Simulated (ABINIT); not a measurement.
## A GW chain in ABINIT: Sr2GaSbO6 (I4/m)

How does a plane-wave GW calculation on Sr2GaSbO6 (I4/m) run from the first input to the gap?

Program: ABINIT 10.8.3. Level of theory: PBEsol and many-body steps on it, plane waves. Results are calculated unless marked as measured.

This is a report of a sequence of runs, with most program output left out.

## (1) The starting structure

Symmetry: I4/m, No. 87, tetragonal system. The conventional cell has a = 5.595 Å, b = 5.595 Å, c = 8.106 Å, α = 90.00°, β = 90.00°, γ = 90.00°. Nearest to Sr lie 12 O at 2.61 to 3.07 Å. Ga has 6 O at 2.00 to 2.04 Å nearest. Sb has 6 O at 2.01 Å nearest. Nearest to O lie 1 Ga at 2.00 Å and 1 Sb at 2.01 Å and 4 Sr at 2.61 to 3.07 Å. O has 1 Sb at 2.01 Å and 1 Ga at 2.04 Å and 4 Sr at 2.80 Å nearest. Farther neighbours and most contacts between anions are not listed.

The cell and positions are those that the Materials Project relaxed with its own functionals (PBE, PBE+U or r2SCAN), kept fixed.

## (2) Ground state

This step: ABINIT 10.8.3; DFT, PBEsol with spin-orbit coupling, plane waves, norm-conserving pseudopotentials.

The ground-state density comes first.

Contents of run.abi:

```
acell 3*1.0 Angstrom
rprim 
  -2.797294000000 2.797294000000 4.052986000000
  2.797294000000 -2.797294000000 4.052986000000
  2.797294000000 2.797294000000 -4.052986000000
ntypat 4
znucl 38 31 51 8
natom 10
typat 1 1 2 3 4 4 4 4 4 4
xred 
  0.750000000000 0.250000000000 0.500000000000
  0.250000000000 0.750000000000 0.500000000000
  0.000000000000 0.000000000000 0.000000000000
  0.500000000000 0.500000000000 0.000000000000
  0.791948000000 0.708613000000 0.500561000000
  0.291387000000 0.791948000000 0.083333333333
  0.708613000000 0.208052000000 0.916666666667
  0.208052000000 0.291387000000 0.499439000000
  0.747908000000 0.747908000000 0.000000000000
  0.252092000000 0.252092000000 0.000000000000
pp_dirpath "pseudos"
pseudos "Sr.upf, Ga.upf, Sb.upf, O.upf"
ecut 45
nspinor 2
ngkpt 4 4 4
nshiftk 1
shiftk 0 0 0
kptopt 1
chksymbreak 0
nband 118
occopt 1
tolvrs 1e-08
nstep 60
prtwf 0
optforces 0
optstress 0
indata_prefix "in"
outdata_prefix "out"
tmpdata_prefix "tmp"
```

Command:

```bash
$ OMP_NUM_THREADS=1 mpirun -n 14 abinit run.abi > log
```

Wall time 13 min (14 MPI ranks of Arm Neoverse N1, shared host); peak memory 3.2 GiB; 3 h of CPU time.

This step gave:

```yaml
total_energy: -18187.6634 eV
gap: 1.245 eV
k_of_the_valence_top: 0, 0, 0
k_of_the_conduction_bottom: 0, 0, 0
least_direct_gap: 1.245 eV
```

The gap is direct, at Γ.

## (3) Empty states on the mesh, 2×2×2 mesh, 246 bands

The sums over transitions need many empty states on a uniform mesh; this step solves for them.

Changes to run.abi since step 2:

```diff
@@ -24,3 +24,3 @@
 nspinor 2
-ngkpt 4 4 4
+ngkpt 2 2 2
 nshiftk 1
@@ -29,9 +29,10 @@
 chksymbreak 0
-nband 118
-occopt 1
-tolvrs 1e-08
+iscf -2
+irdden 1
+istwfk *1
+nband 246
+nbdbuf 22
+tolwfr 1e-09
 nstep 60
-prtwf 0
-optforces 0
-optstress 0
+prtvol 0
 indata_prefix "in"
```

Command:

```bash
$ OMP_NUM_THREADS=4 mpirun -n 4 abinit run.abi > log
```

The job ended after 6.8 min (4 MPI ranks; peak memory 0.9 GiB).

This step gave:

```
gap                                                           : 1.245 eV
k of the valence top                                          : 0, 0, 0
k of the conduction bottom                                    : 0, 0, 0
least direct gap                                              : 1.245 eV
k points computed                                             : 4
lowest point of the top converged band, above the valence top : 30.05 eV
```

On this mesh the gap is 1.245 eV.

## (4) Screening, 2×2×2 mesh, 224 bands, screening to 98 eV

The RPA dielectric matrix is built and inverted for each q.

This step: RPA screening on PBEsol with spin-orbit coupling, plane waves, norm-conserving pseudopotentials.

Changes to run.abi since step 3:

```diff
@@ -29,10 +29,11 @@
 chksymbreak 0
-iscf -2
-irdden 1
 istwfk *1
-nband 246
-nbdbuf 22
-tolwfr 1e-09
-nstep 60
-prtvol 0
+occopt 1
+irdwfk 1
+optdriver 3
+nband 224
+ecuteps 3.6
+inclvkb 0
+awtr 1
+symchi 1
 indata_prefix "in"
```

Command:

```bash
$ OMP_NUM_THREADS=1 mpirun -n 16 abinit run.abi > log
```

Run time: 4.6 min. Hardware: 16 MPI ranks; peak memory 23 GiB.

This step gave:

```yaml
eps_infinity_with_local_fields_on_this_mesh_along_the_program_s_q_direction: 9.546
the_same_without_local_fields: 10.29
plasma_frequency: 32.97 eV
plane_waves_in_the_screening_matrix: 283
```

Local fields lower ε∞ by 7 %. On a Γ-centred mesh this coarse the value itself is usually too large, while a short band sum pulls it down.

## (5) Self-energy, 2×2×2 mesh, 224 bands, screening to 98 eV

The self-energy is evaluated for the states that the input lists, and the levels follow from it, in one-shot runs by the linearised quasiparticle equation.

This step: G0W0 on PBEsol with spin-orbit coupling, plane waves, norm-conserving pseudopotentials.

Changes to run.abi since step 4:

```diff
@@ -32,8 +32,15 @@
 irdwfk 1
-optdriver 3
+optdriver 4
 nband 224
+gwcalctyp 0
+ecutsigx 45
+symsigma 0
+nkptgw 1
+kptgw 
+  0.0000000000 0.0000000000 0.0000000000
+bdgw 
+  97 104
 ecuteps 3.6
-inclvkb 0
-awtr 1
-symchi 1
+irdscr 1
+ppmodel 1
 indata_prefix "in"
```

Wall time 2.7 min (16 MPI ranks); peak memory 38 GiB.

This step gave:

* G0W0 gap on the points computed: 2.619 eV
* starting gap on the mesh: 1.245 eV
* k of the valence top: 0, 0, 0
* k of the conduction bottom: 0, 0, 0
* Z at the valence top: 0.786
* Z at the conduction bottom: 0.822
* least direct G0W0 gap on the computed points: 2.619 eV

The gap on the mesh goes from 1.24 eV to 2.62 eV, a correction of +1.37 eV.

Limits: finite bands, cutoff and mesh; screening head approximate; coarse k mesh. v1 is the top filled band, c1 the lowest empty one. The levels before and after the correction (eV, zero at the valence-band top of each column):

```
           conduction bottom  valence top
Kohn-Sham               1.24         0.00
     G0W0               2.62         0.00
```

```csv
,level,energy (eV)
Kohn-Sham,Γ v4-v3,-0.013
Kohn-Sham,Γ v2-v1,0.000
Kohn-Sham,Γ c1-c2,1.245
Kohn-Sham,Γ c3-c4,5.475
G0W0,Γ v4-v3,-0.013
G0W0,Γ v2-v1,0.000
G0W0,Γ c1-c2,2.619
G0W0,Γ c3-c4,6.898
```

## (6) Where the time went

Times are wall times on the hardware named with each run, good to a factor of about two.

| step | time | share | memory (GiB) |
| --- | --- | --- | --- |
| ground state | 13 min | 48 % | 3.2 |
| empty states on the mesh | 6.8 min | 25 % | 0.9 |
| screening | 4.6 min | 17 % | 23 |
| self-energy | 2.7 min | 10 % | 38 |

## (7) What came out

```json
{
  "PBEsol gap": "1.24 eV, direct",
  "G0W0 gap on the mesh": "2.62 eV",
  "GW settings": "2×2×2 mesh, 224 bands, screening to 98 eV, Godby-Needs plasmon pole",
  "known limits": "not at the basis limit; screening head approximate; coarse k mesh"
}
```

What this shows: G0W0 moves the gap on the mesh from 1.24 eV to 2.62 eV (+1.37 eV), with Z of 0.79 and 0.82 at the edges. Local fields lower the RPA ε∞ on this mesh from 10.29 to 9.55; a Γ-centred mesh this coarse tends to raise both, most where the direct gap is narrow, while a short band sum lowers them. Only 1 of the mesh's irreducible points was corrected, so a valley elsewhere could overtake. The dearest step here is «ground state». Bands and cutoff are finite, so the gap is not at the basis limit. The miss can reach some tenths of an eV and take either sign; the mesh is an error of its own. In the G0W0 run levels were corrected at 1 k point alone, so a gap called «on the mesh» is the least over those, and an edge elsewhere would be missed. The 2×2×2 mesh is coarse for this cell, which bears on the long-range parts of exchange and screening. The long-wavelength limit of the screening leaves out the non-local commutator, which shifts ε∞.

[Paths, hosts, dates, memory and timing lines, banners, echoed tables and standing remarks are left out of the program output.]

[Logs are printed without paths, hosts, clocks, repeated set-up lines and the standing remarks that a program may print on its own settings, such as how far it seeks lower states.]

[Runs of the session that timed out or met a known fault of the program may be left out.]

[Hosts, paths, dates, database ids (printed as entryN), source tags and the programs' standing remarks are cut or masked in the printed files.]

[G0W0 gaps are taken among the corrected bands and points alone; a level outside them can change the order at an edge.]

[Where the unnamed code stands beside ABINIT at settings called matched, ABINIT's density can come from a denser mesh and the files from another edition; pairs whose starting gaps differed by over 0.03 eV were left out, so agreement reads better than it is.]
